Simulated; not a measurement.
**P_O (+1) in a 54-atom cell of MgO (Fm-3m)**

Wanted: the geometry of P_O at charge +1 in MgO (Fm-3m), and the states that it brings. We take a cell of 54 host atoms with 1 O taken out and 1 P put in.

Program: an electronic-structure code. Level of theory: plane-wave PAW DFT, r2SCAN; relaxation and single points of a defect supercell at fixed charge in a uniform background. Results are calculated unless marked as measured.

## (1) The structure

The cell holds 54 atoms: 27 Mg, 26 O and 1 P. Its edges and angles: a = 8.925 Å, b = 8.925 Å, c = 8.925 Å, α = 60.0°, β = 60.0°, γ = 60.0°. It derives from MgO (space group Fm-3m). Nearest the centre at fractional (0.500, 0.500, 0.500): P28 at 0.00 Å, Mg51 at 2.10 Å, Mg47 at 2.10 Å, Mg35 at 2.10 Å, Mg45 at 2.10 Å, Mg29 at 2.10 Å, Mg33 at 2.10 Å, O30 at 2.98 Å. The cell carries charge +1.

Known beforehand: the electronic dielectric constant, 3.24, and the static one, 10.37, from a response run on this crystal (DFPT, PBEsol) at that run's own cell.

The cell's shortest repeat is 8.9 Å.

## (2) Geometry, r2SCAN

Each atom starts 0.05 Å or so off its site in a random direction: a symmetric start keeps its symmetry, and would miss off-centre moves and Jahn–Teller distortions. Forces are taken at one point at (¼, ¼, ¼). The cell holds 1 electron fewer than the neutral one, with a uniform background that keeps it neutral on the whole.

A first try with fixed occupations did not converge (100 cycles in all, 87 s). This run has a Fermi–Dirac width of 0.01 eV.

Input file qp1.relax_smeared/input.yaml:

```yaml
crystal:
  lattice:
    - [0.0, 6.31124291, 6.31124291]
    - [6.31124291, 0.0, 6.31124291]
    - [6.31124291, 6.31124291, 0.0]
  atoms:
    - { symbol: Mg, position: [0.0, 0.0, 0.0] }
    - { symbol: O, position: [0.16666667, 0.16666667, 0.16666667] }
    - { symbol: Mg, position: [0.0, 0.0, 0.33333333] }
    - { symbol: O, position: [0.16666667, 0.16666667, 0.5] }
    - { symbol: Mg, position: [0.0, 0.0, 0.66666667] }
    - { symbol: O, position: [0.16666667, 0.16666667, 0.83333333] }
    - { symbol: Mg, position: [0.0, 0.33333333, 0.0] }
    - { symbol: O, position: [0.16666667, 0.5, 0.16666667] }
    - { symbol: Mg, position: [0.0, 0.33333333, 0.33333333] }
    - { symbol: O, position: [0.16666667, 0.5, 0.5] }
    - { symbol: Mg, position: [0.0, 0.33333333, 0.66666667] }
    - { symbol: O, position: [0.16666667, 0.5, 0.83333333] }
    - { symbol: Mg, position: [0.0, 0.66666667, 0.0] }
    - { symbol: O, position: [0.16666667, 0.83333333, 0.16666667] }
    - { symbol: Mg, position: [0.0, 0.66666667, 0.33333333] }
    - { symbol: O, position: [0.16666667, 0.83333333, 0.5] }
    - { symbol: Mg, position: [0.0, 0.66666667, 0.66666667] }
    - { symbol: O, position: [0.16666667, 0.83333333, 0.83333333] }
    - { symbol: Mg, position: [0.33333333, 0.0, 0.0] }
    - { symbol: O, position: [0.5, 0.16666667, 0.16666667] }
    - { symbol: Mg, position: [0.33333333, 0.0, 0.33333333] }
    - { symbol: O, position: [0.5, 0.16666667, 0.5] }
    - { symbol: Mg, position: [0.33333333, 0.0, 0.66666667] }
    - { symbol: O, position: [0.5, 0.16666667, 0.83333333] }
    - { symbol: Mg, position: [0.33333333, 0.33333333, 0.0] }
    - { symbol: O, position: [0.5, 0.5, 0.16666667] }
    - { symbol: Mg, position: [0.33333333, 0.33333333, 0.33333333] }
    - { symbol: P, position: [0.5, 0.5, 0.5] }
    - { symbol: Mg, position: [0.33333333, 0.33333333, 0.66666667] }
    - { symbol: O, position: [0.5, 0.5, 0.83333333] }
    - { symbol: Mg, position: [0.33333333, 0.66666667, 0.0] }
    - { symbol: O, position: [0.5, 0.83333333, 0.16666667] }
    - { symbol: Mg, position: [0.33333333, 0.66666667, 0.33333333] }
    - { symbol: O, position: [0.5, 0.83333333, 0.5] }
    - { symbol: Mg, position: [0.33333333, 0.66666667, 0.66666667] }
    - { symbol: O, position: [0.5, 0.83333333, 0.83333333] }
    - { symbol: Mg, position: [0.66666667, 0.0, 0.0] }
    - { symbol: O, position: [0.83333333, 0.16666667, 0.16666667] }
    - { symbol: Mg, position: [0.66666667, 0.0, 0.33333333] }
    - { symbol: O, position: [0.83333333, 0.16666667, 0.5] }
    - { symbol: Mg, position: [0.66666667, 0.0, 0.66666667] }
    - { symbol: O, position: [0.83333333, 0.16666667, 0.83333333] }
    - { symbol: Mg, position: [0.66666667, 0.33333333, 0.0] }
    - { symbol: O, position: [0.83333333, 0.5, 0.16666667] }
    - { symbol: Mg, position: [0.66666667, 0.33333333, 0.33333333] }
    - { symbol: O, position: [0.83333333, 0.5, 0.5] }
    - { symbol: Mg, position: [0.66666667, 0.33333333, 0.66666667] }
    - { symbol: O, position: [0.83333333, 0.5, 0.83333333] }
    - { symbol: Mg, position: [0.66666667, 0.66666667, 0.0] }
    - { symbol: O, position: [0.83333333, 0.83333333, 0.16666667] }
    - { symbol: Mg, position: [0.66666667, 0.66666667, 0.33333333] }
    - { symbol: O, position: [0.83333333, 0.83333333, 0.5] }
    - { symbol: Mg, position: [0.66666667, 0.66666667, 0.66666667] }
    - { symbol: O, position: [0.83333333, 0.83333333, 0.83333333] }
  host:
    repeats: [3, 3, 3]
    atoms:
      - { symbol: Mg, position: [0.0, 0.0, 0.0] }
      - { symbol: O, position: [0.5, 0.5, 0.5] }
total_charge: 1
basis:
  ecutwfc: 500
  xc_grid: 2
hamiltonian:
  xc: r2scan
  pseudopotentials: { kind: paw, paw: { folder: soft_1 } }
kpoints:
  mp_grid: { grid: [1, 1, 1], shift: [0.25, 0.25, 0.25] }
scf:
  occupations: { method: fermi_dirac, width: 0.01 }
  max_iter: 100
output:
  forces: true
  charged_corrections:
    epsilon: 3.24
    static_epsilon: 10.37
    defect_position: [0.5, 0.5, 0.5]
relax:
  f_tol: 0.02
  max_steps: 80
  random_displacement: { amplitude: 0.05, seed: 9499 }
checkpoint:
  write: "../qp1.relax_smeared.run"
  compress: false
  write_wavefunctions: true
  write_every: 100000
```

Launch:

```console
$ dft run input.yaml --threads 4 --pin off --max-ram 7536MiB --backend cpu --events-out ev --progress --plain --runs-dir out
```

Numbers of over 12 decimals in the logs are rounded to 6 here.

What it wrote:

```text
[... repeated set-up lines and file paths are left out, and long positions are rounded to six places ...]
Engine: dft, aarch64-unknown-linux-gnu
Pseudopotentials: kind: paw
Pseudopotential: Mg, paw, valence charge 10, recommended cutoff 500 eV (meta_gga), soft_1/Mg.paw
Pseudopotential: O, paw, valence charge 6, recommended cutoff 500 eV (meta_gga), soft_1/O.paw
Pseudopotential: P, paw, valence charge 5, recommended cutoff 500 eV (meta_gga), soft_1/P.paw
Functional definition: r2SCAN
  parameter k0 = 0.174
  parameter k1 = 0.065
  parameter a1 = 4.9479
  exchange = r2scan_x(k0 = k0, k1 = k1, a1 = a1)
  correlation = r2scan_c
Crystal: 54 atoms, lattice volume = 502.776 Å³
Basis set: ecut = 500 eV, 12675 PW (Γ), exchange–correlation on 144×144×144 points (8 copies of the dense FFT grid, shifted against one another)
Bands: 269, of which v1, the nominal top of the filled ones, is band 215 counted from 1 (214 counted from 0)
Symmetry: 1 space group operations
k-points: 1
Non-local potential: Mg, projectors of the file, l = 0: 3, l = 1: 2, l = 2: 1
Non-local potential: O, projectors of the file, l = 0: 2, l = 1: 2, l = 2: 1
Non-local potential: P, projectors of the file, l = 0: 2, l = 1: 2, l = 2: 1
PAW form: soft (Blöchl's): semilocal exchange-correlation on the pseudo side does not see the compensation charge
PAW frozen core: Mg, regenerated for the run's functional (the file was generated under x = pbe(κ = 0.804, μ = 0.219515), c = pbe(β = 0.066725))
PAW frozen core: O, regenerated for the run's functional (the file was generated under x = pbe(κ = 0.804, μ = 0.219515), c = pbe(β = 0.066725))
PAW frozen core: P, regenerated for the run's functional (the file was generated under x = pbe(κ = 0.804, μ = 0.219515), c = pbe(β = 0.066725))
PAW one-centre angular grid: Mg, 302 points (default); XC on 224 Gauss nodes
PAW one-centre angular grid: O, 302 points (default); XC on 160 Gauss nodes
PAW one-centre angular grid: P, 302 points (default); XC on 160 Gauss nodes
Initial density: superposition of atomic densities (chi_scale 0.1, normalization cell, long waves kept (reshape's long-wave potential 0.36 eV rms))
Initial wavefunctions: pseudopotential atomic-orbital guess
Functional: x = r2scan, c = r2scan; τ floored in thin density (d = 2e-4 eV/Å³)
SCF iter   1: F=—  HF=-67634.784212 eV  |F-HF|=—  |Δ(HF+E_count)|=         —  Δρ=8.74e-2  dr2=3.58e1  dr2_τ=1.61e0  ethr=3.10e-3  ⟨swp⟩=6.0  Hψ=1030  notcnv=0  defer=23
preconditioner: auto → Resta (q_TF=auto, 2.658 Å⁻¹)  ε∞=3.2  [insulator: Δε(μ)=0.030 eV  Ē_g=16.387 eV  σ=0.010 eV  W_gap=0.64  n_scr=168 (ndim 8)  ℏωp=24.2 eV  f_vac=0.000  D(μ)=58.72/eV (n_scr^D=868)  ε∞_Penn≈3.2]
SCF iter   2: F=—  HF=-67637.436884 eV  |F-HF|=—  |Δ(HF+E_count)|=    2.65e0  Δρ=4.71e-2  dr2=8.66e0  dr2_τ=4.20e-1  ethr=3.10e-3  ⟨swp⟩=3.0  Hψ=507  notcnv=0  defer=48
SCF iter   3: F=—  HF=-67640.671050 eV  |F-HF|=—  |Δ(HF+E_count)|=    3.23e0  Δρ=3.46e-2  dr2=5.72e0  dr2_τ=4.07e-1  ethr=2.01e-3  ⟨swp⟩=2.0  Hψ=402  notcnv=0  defer=49
SCF iter   4: F=—  HF=-67641.146786 eV  |F-HF|=—  |Δ(HF+E_count)|=   4.76e-1  Δρ=2.27e-2  dr2=2.49e0  dr2_τ=2.21e-1  ethr=1.33e-3  ⟨swp⟩=2.0  Hψ=422  notcnv=0  defer=49
SCF iter   5: F=—  HF=-67641.010821 eV  |F-HF|=—  |Δ(HF+E_count)|=   1.36e-1  Δρ=1.34e-2  dr2=1.04e0  dr2_τ=3.67e-2  ethr=5.79e-4  ⟨swp⟩=2.0  Hψ=331  notcnv=0  defer=49
SCF iter   6: F=—  HF=-67641.163896 eV  |F-HF|=—  |Δ(HF+E_count)|=   1.53e-1  Δρ=1.73e-2  dr2=1.77e0  dr2_τ=7.31e-2  ethr=2.42e-4  ⟨swp⟩=2.0  Hψ=314  notcnv=0  defer=49
SCF iter   7: F=—  HF=-67641.064015 eV  |F-HF|=—  |Δ(HF+E_count)|=   9.99e-2  Δρ=1.12e-2  dr2=7.24e-1  dr2_τ=1.18e-2  ethr=2.42e-4  ⟨swp⟩=2.0  Hψ=224  notcnv=0  defer=49
SCF iter   8: F=—  HF=-67641.029836 eV  |F-HF|=—  |Δ(HF+E_count)|=   3.42e-2  Δρ=5.95e-3  dr2=2.02e-1  dr2_τ=4.14e-3  ethr=1.68e-4  ⟨swp⟩=2.0  Hψ=223  notcnv=0  defer=49
SCF iter   9: F=—  HF=-67641.024441 eV  |F-HF|=—  |Δ(HF+E_count)|=   5.40e-3  Δρ=4.24e-3  dr2=1.10e-1  dr2_τ=2.92e-3  ethr=4.70e-5  ⟨swp⟩=2.0  Hψ=224  notcnv=0  defer=49
SCF iter  10: F=—  HF=-67641.024801 eV  |F-HF|=—  |Δ(HF+E_count)|=   3.60e-4  Δρ=4.37e-3  dr2=1.14e-1  dr2_τ=3.32e-3  ethr=2.56e-5  ⟨swp⟩=2.0  Hψ=223  notcnv=0  defer=49
SCF iter  11: F=—  HF=-67641.022857 eV  |F-HF|=—  |Δ(HF+E_count)|=   1.94e-3  Δρ=1.04e-3  dr2=5.59e-3  dr2_τ=5.88e-4  ethr=2.56e-5  ⟨swp⟩=2.0  Hψ=223  notcnv=0  defer=49
SCF iter  12: F=—  HF=-67641.023730 eV  |F-HF|=—  |Δ(HF+E_count)|=   8.73e-4  Δρ=8.49e-4  dr2=4.07e-3  dr2_τ=1.00e-4  ethr=1.30e-6  ⟨swp⟩=2.0  Hψ=355  notcnv=0  defer=49
SCF iter  13: F=—  HF=-67641.023975 eV  |F-HF|=—  |Δ(HF+E_count)|=   2.45e-4  Δρ=1.05e-3  dr2=6.82e-3  dr2_τ=2.05e-4  ethr=9.47e-7  ⟨swp⟩=1.0  Hψ=220  notcnv=0  defer=49
SCF iter  14: F=—  HF=-67641.023888 eV  |F-HF|=—  |Δ(HF+E_count)|=   8.76e-5  Δρ=5.96e-4  dr2=2.17e-3  dr2_τ=1.85e-5  ethr=9.47e-7  ⟨swp⟩=1.0  Hψ=220  notcnv=0  defer=49
SCF iter  15: F=—  HF=-67641.023855 eV  |F-HF|=—  |Δ(HF+E_count)|=   3.23e-5  Δρ=4.44e-5  dr2=1.00e-5  dr2_τ=3.25e-6  ethr=2.33e-9  ⟨swp⟩=4.0  Hψ=825  notcnv=0
SCF iter  16: F=—  HF=-67641.023858 eV  |F-HF|=—  |Δ(HF+E_count)|=   2.87e-6  Δρ=4.79e-5  dr2=1.32e-5  dr2_τ=4.93e-7  ethr=2.33e-9  ⟨swp⟩=4.0  Hψ=782  notcnv=0
SCF iter  17: F=-67641.023854 eV  HF=-67641.023858 eV  |F-HF|=3.31e-6  |Δ(HF+E_count)|=   5.22e-7  Δρ=3.09e-5  dr2=5.15e-6  dr2_τ=1.57e-7  ethr=2.33e-9  ⟨swp⟩=2.0  Hψ=787  notcnv=0
SCF 1 converged in 17 iterations: F = -67641.023854 eV  dr2 = 5.15e-6
  greatest PAW one-centre occupation: 1.000 electrons in one spin orbital (limit 2), on the Mg atom at site 44 (counted from 0), in its partial waves of l = 0
relax step   1: F+E_penalty+E_count = -67641.02385435 eV  Δ(F+E_penalty+E_count) = +0.000e0 eV  max|allowed force component| = 7.268e0 eV/Å  Δτ_max = 0.0000 Å  (17 SCF iters, dr2 threshold 1.00e-5 eV, accepted)
[... the SCF cycles and remarks between the steps are left out from here to the last step ...]
relax step   2: F+E_penalty+E_count = -67644.76270115 eV  Δ(F+E_penalty+E_count) = -3.739e0 eV  max|allowed force component| = 1.676e0 eV/Å  Δτ_max = 0.1940 Å  (13 SCF iters, dr2 threshold 1.00e-4 eV, accepted)
relax step   3: F+E_penalty+E_count = -67644.75788492 eV  Δ(F+E_penalty+E_count) = +4.816e-3 eV  max|allowed force component| = 8.873e-1 eV/Å  Δτ_max = 0.2000 Å  (13 SCF iters, dr2 threshold 1.00e-4 eV, rejected (line search))
relax step   4: F+E_penalty+E_count = -67645.32133487 eV  Δ(F+E_penalty+E_count) = -5.586e-1 eV  max|allowed force component| = 2.092e-1 eV/Å  Δτ_max = 0.0911 Å  (18 SCF iters, accepted)
relax step   5: F+E_penalty+E_count = -67645.33130597 eV  Δ(F+E_penalty+E_count) = -9.971e-3 eV  max|allowed force component| = 1.930e-1 eV/Å  Δτ_max = 0.0256 Å  (14 SCF iters, dr2 threshold 2.74e-6 eV, accepted)
relax step   6: F+E_penalty+E_count = -67645.34163277 eV  Δ(F+E_penalty+E_count) = -1.033e-2 eV  max|allowed force component| = 2.644e-2 eV/Å  Δτ_max = 0.0111 Å  (8 SCF iters, dr2 threshold 2.33e-6 eV, accepted)
SCF iter   1: F=—  HF=-67645.341576 eV  |F-HF|=—  |Δ(HF+E_count)|=         —  Δρ=1.02e-3  dr2=6.19e-3  dr2_τ=1.31e-3  ethr=2.63e-6  ⟨swp⟩=4.0  Hψ=521  notcnv=0  defer=48
SCF iter   2: F=—  HF=-67645.343185 eV  |F-HF|=—  |Δ(HF+E_count)|=   1.61e-3  Δρ=4.00e-3  dr2=8.97e-2  dr2_τ=2.19e-3  ethr=1.44e-6  ⟨swp⟩=2.0  Hψ=315  notcnv=0  defer=48  recentre
SCF iter   3: F=—  HF=-67645.341411 eV  |F-HF|=—  |Δ(HF+E_count)|=   1.77e-3  Δρ=1.07e-4  dr2=5.56e-5  dr2_τ=2.35e-6  ethr=1.44e-6  ⟨swp⟩=2.0  Hψ=303  notcnv=0  defer=48
SCF iter   4: F=—  HF=-67645.341987 eV  |F-HF|=—  |Δ(HF+E_count)|=   5.75e-4  Δρ=1.76e-4  dr2=1.89e-4  dr2_τ=4.12e-6  ethr=1.29e-8  ⟨swp⟩=2.0  Hψ=436  notcnv=0  defer=48
SCF iter   5: F=—  HF=-67645.342000 eV  |F-HF|=—  |Δ(HF+E_count)|=   1.31e-5  Δρ=3.84e-4  dr2=8.45e-4  dr2_τ=1.84e-5  ethr=1.29e-8  ⟨swp⟩=2.0  Hψ=312  notcnv=0  defer=48  recentre
SCF iter   6: F=—  HF=-67645.341984 eV  |F-HF|=—  |Δ(HF+E_count)|=   1.54e-5  Δρ=5.46e-5  dr2=2.28e-5  dr2_τ=2.13e-7  ethr=1.29e-8  ⟨swp⟩=2.0  Hψ=302  notcnv=0  defer=48
SCF iter   7: F=—  HF=-67645.341984 eV  |F-HF|=—  |Δ(HF+E_count)|=   9.23e-7  Δρ=6.63e-5  dr2=2.47e-5  dr2_τ=5.00e-7  ethr=5.29e-9  ⟨swp⟩=1.0  Hψ=221  notcnv=0  defer=48
SCF iter   8: F=—  HF=-67645.341983 eV  |F-HF|=—  |Δ(HF+E_count)|=   3.28e-7  Δρ=4.23e-5  dr2=1.02e-5  dr2_τ=7.48e-8  ethr=5.29e-9  ⟨swp⟩=1.0  Hψ=221  notcnv=0  defer=48
SCF iter   9: F=—  HF=-67645.341983 eV  |F-HF|=—  |Δ(HF+E_count)|=   2.95e-7  Δρ=1.49e-5  dr2=1.45e-6  dr2_τ=6.85e-8  ethr=2.38e-9  ⟨swp⟩=1.0  Hψ=221  notcnv=0  defer=48
SCF iter  10: F=—  HF=-67645.341983 eV  |F-HF|=—  |Δ(HF+E_count)|=   4.44e-8  Δρ=1.23e-5  dr2=9.41e-7  dr2_τ=8.37e-9  ethr=3.38e-10  ⟨swp⟩=1.0  Hψ=221  notcnv=0  defer=48
SCF iter  11: F=—  HF=-67645.341983 eV  |F-HF|=—  |Δ(HF+E_count)|=   3.46e-8  Δρ=5.64e-6  dr2=1.86e-7  dr2_τ=6.88e-9  ethr=2.19e-10  ⟨swp⟩=1.0  Hψ=221  notcnv=0  defer=48
SCF iter  12: F=-67645.341983 eV  HF=-67645.341983 eV  |F-HF|=2.02e-8  |Δ(HF+E_count)|=   4.02e-9  Δρ=2.15e-6  dr2=2.96e-8  dr2_τ=2.58e-10  ethr=2.33e-11  ⟨swp⟩=3.0  Hψ=597  notcnv=0
SCF 7 converged in 12 iterations: F = -67645.341983 eV  dr2 = 2.96e-8
relax step   7: F+E_penalty+E_count = -67645.34198278 eV  Δ(F+E_penalty+E_count) = -3.500e-4 eV  max|allowed force component| = 9.927e-3 eV/Å  Δτ_max = 0.0021 Å  (12 SCF iters, accepted)
NSCF: frozen V_eff on 1 k-points
the band table was solved once a step of the walk had ended and its energy, with any forces and stress, was formed, with the checks that follow a solve (1030 applications of the Hamiltonian). They found nothing against the state; [...]
iter 1 solved again at ethr=6.92e-12 eV; its pass at ethr=3.10e-3 eV (dr2=2.97e-8 eV) is discarded
SCF iter   1: F=—  HF=-67645.341983 eV  |F-HF|=—  |Δ(HF+E_count)|=         —  Δρ=2.15e-6  dr2=2.96e-8  dr2_τ=2.59e-10  ethr=6.92e-12  ⟨swp⟩=1.0  Hψ=749  notcnv=0
SCF iter   2: F=—  HF=-67645.341983 eV  |F-HF|=—  |Δ(HF+E_count)|=   8.00e-9  Δρ=9.04e-6  dr2=4.59e-7  dr2_τ=1.10e-8  ethr=6.89e-12  ⟨swp⟩=3.0  Hψ=569  notcnv=0  recentre
SCF iter   3: F=-67645.341983 eV  HF=-67645.341983 eV  |F-HF|=1.70e-9  |Δ(HF+E_count)|=   8.60e-9  Δρ=4.11e-7  dr2=2.35e-9  dr2_τ=1.74e-11  ethr=6.89e-12  ⟨swp⟩=2.0  Hψ=589  notcnv=0
SCF 8 converged in 3 iterations: F = -67645.341983 eV  dr2 = 2.35e-9
NSCF: frozen V_eff on 1 k-points
the band table was solved once a step of the walk had ended and its energy, with any forces and stress, was formed, with the checks that follow a solve (788 applications of the Hamiltonian). They found nothing against the state; [...]
SCF converged after 3 iterations
Free energy (F): -67645.341983 eV
Harris-Foulkes:  -67645.341983 eV  (|F-HF|=1.70e-9)
Internal energy: -67645.314274 eV  (E = F + TS)
E sigma→0 (E₀):  -67645.328128 eV
Entropy (-TS):   -0.027709 eV (-0.513 meV/atom)
Fermi energy:    9.272758 eV
--- Per-component energies (eV) ---
  E_band       = -8329.157472
  E_kinetic    = 6506.108868
  E_local      = -45865.013513  (includes V_loc(G=0)·N_el)
  E_nonlocal   = 6642.516756
  E_hartree    = 15340.914732
  E_xc         = -2657.350804
  E_vxc        = -3794.582584  (∫ρ·V_xc dr)
  E_paw        = -13067.269834  (= ΣΔE_a)
  E_vpaw       = -2740.596118  (= ΣTr[D̂ρ^β])
  E_aug_tail   = 0.007040  (compensation charges beyond the density's cutoff)
  E_vtau       = 240.572032  (kinetic-family band-sum trace: ∫τ·v_τ [+ j·A + Jᵃ·Aᵃ] dr)
  E_ewald      = -34543.598591
  E_core_change = -1.628929  (= ΣΔE_core)
  E_smearing   = -0.027709  (= −TS)
  E_closure    = -0.000000  (closes the sum)
  E_deformation_potential = 18.625769  (in the stress; not in F)
  Σ components = -67645.341983   (vs F -67645.341983, Δ=0.00e0)
--- Forces (eV/Å), atoms counted from 1 ---
  atom   1  Mg    -0.00036221    -0.00162766    -0.00118250
  atom   2  O     -0.00031839    -0.00138732     0.00226129
  [... 9 atoms left out ...]
  atom  12  O     -0.00176857    -0.00028245     0.00315012
  [... 15 atoms left out ...]
  atom  28  P     -0.00358134     0.00188510     0.00717456
  atom  29  Mg     0.00239794     0.00530715     0.00271320
  atom  30  O      0.00386703     0.00235318     0.00651803
  [... 1 atom left out ...]
  atom  32  O     -0.00165679    -0.00180252     0.00370134
  atom  33  Mg     0.00043971     0.00258570     0.00044264
  [... 1 atom left out ...]
  atom  35  Mg    -0.00227309    -0.00147458    -0.00662466
  [... 9 atoms left out ...]
  atom  45  Mg     0.00329114    -0.00583593    -0.00322274
  [... 1 atom left out ...]
  atom  47  Mg     0.00197215    -0.00447990    -0.01014558
  [... 3 atoms left out ...]
  atom  51  Mg    -0.00004872    -0.00583294    -0.00537186
  [... 3 atoms left out ...]
  max |Σ_I F_I| component: 3.03e-2 eV/Å
--- Charged-cell corrections in eV (Makov–Payne, q = +1.000 e, ε = 10.370) ---
  F (periodic)     = -67645.341983  (uncorrected; the corrections below are reported, never added to it)
  E_corr1          = +0.252188  (monopole, q²α_M/2εL)
  F Makov-Payne    = -67645.089795  (F + E_corr1; no measured alignment; for a localised charge, not one spread in a band: unchecked)
  no potential alignment in this run, which stands beside a crystal: run the host's input off dft write-host-input, and read the two finished runs by dft place-levels (neither reads a slab, a wire or a sheet, whose cell leaves a vacuum)
--- Band table (eV) ---
  k-point 0: bands = ["-67.0256", "-67.0252", "-67.0239", "-67.0235", [... 261 left out ...] "21.3632", "21.5027", "21.5034", "21.5219"]
--- Relaxed structure (7 steps of the walk, 6 accepted, 0 SCFs on fresh bases) ---
  F+E_penalty+E_count = -67645.34198278 eV   max|allowed force component| = 9.927e-3 eV/Å
  atoms:
    - { symbol: Mg, position: [-0.000306, 0.000160, -0.000627] }
    - { symbol: O, position: [0.165854, 0.166148, 0.165320] }
    [... 9 atoms left out ...]
    - { symbol: O, position: [0.165365, 0.500180, 0.833606] }
    [... 15 atoms left out ...]
    - { symbol: P, position: [0.499530, 0.500140, 0.499501] }
    - { symbol: Mg, position: [0.315750, 0.316728, 0.676633] }
    - { symbol: O, position: [0.500324, 0.500757, 0.837970] }
    [... 1 atom left out ...]
    - { symbol: O, position: [0.499659, 0.834038, 0.165514] }
    - { symbol: Mg, position: [0.315751, 0.677563, 0.316021] }
    [... 1 atom left out ...]
    - { symbol: Mg, position: [0.322188, 0.683936, 0.682846] }
    [... 9 atoms left out ...]
    - { symbol: Mg, position: [0.677413, 0.316466, 0.315892] }
    [... 1 atom left out ...]
    - { symbol: Mg, position: [0.683788, 0.322862, 0.682543] }
    [... 3 atoms left out ...]
    - { symbol: Mg, position: [0.683602, 0.683478, 0.322125] }
    [... 3 atoms left out ...]
```

The job ended after 2.2 min (4 threads of Arm Neoverse V1, shared host; peak memory 1.5 GiB).

Step by step:

```tsv
step	energy less that of the first step (eV)	largest force component (eV/Å)
1	0.0000	7.2676
2	-3.7388	1.6758
3	-3.7340	0.8873
4	-4.2975	0.2092
5	-4.3075	0.1930
6	-4.3178	0.0264
7	-4.3181	0.0099
```

Relaxation step 3 was tried and not accepted.

The atoms that moved most (Å, from the sites as typed, ahead of the random displacement, the mean shift of all atoms taken out):

```tsv
atom	dx	dy	dz	length
Mg29	-0.039	-0.042	-0.215	0.222
Mg47	0.037	0.214	0.043	0.222
Mg33	-0.038	-0.214	-0.041	0.221
Mg51	0.038	0.042	0.214	0.221
Mg35	0.214	0.038	0.040	0.221
Mg45	-0.214	-0.036	-0.038	0.220
O10	-0.007	-0.039	-0.039	0.055
O46	0.007	0.038	0.038	0.055
```

The largest force component ends at 0.0099 eV/Å, within the tolerance of 0.02 eV/Å. The energy fell by 4.32 eV, counted from the randomly displaced start.

Neighbours of P28 at the end:

```tsv
atom	distance (Å)
Mg35	2.318
Mg29	2.318
Mg33	2.319
Mg45	2.319
Mg47	2.319
Mg51	2.320
O24	2.979
O32	2.981
O12	2.982
O16	2.984
O44	2.985
O40	2.985
O30	3.027
O26	3.028
O22	3.028
O34	3.028
```

(Part 1 of 2 ends here.)

[Logs are printed without paths, hosts, clocks, repeated set-up lines and the standing remarks that a program may print on its own settings, such as how far it seeks lower states.]

[Hosts, paths, dates, database ids (printed as entryN), source tags and the programs' standing remarks are cut or masked in the printed files.]

[A defect's name tells the site on which it was built; relaxed atoms can leave that site.]

[For some hosts the program warned that the k-mesh of the response run may be too coarse for force constants and the static dielectric constant; such warnings are not shown here.]
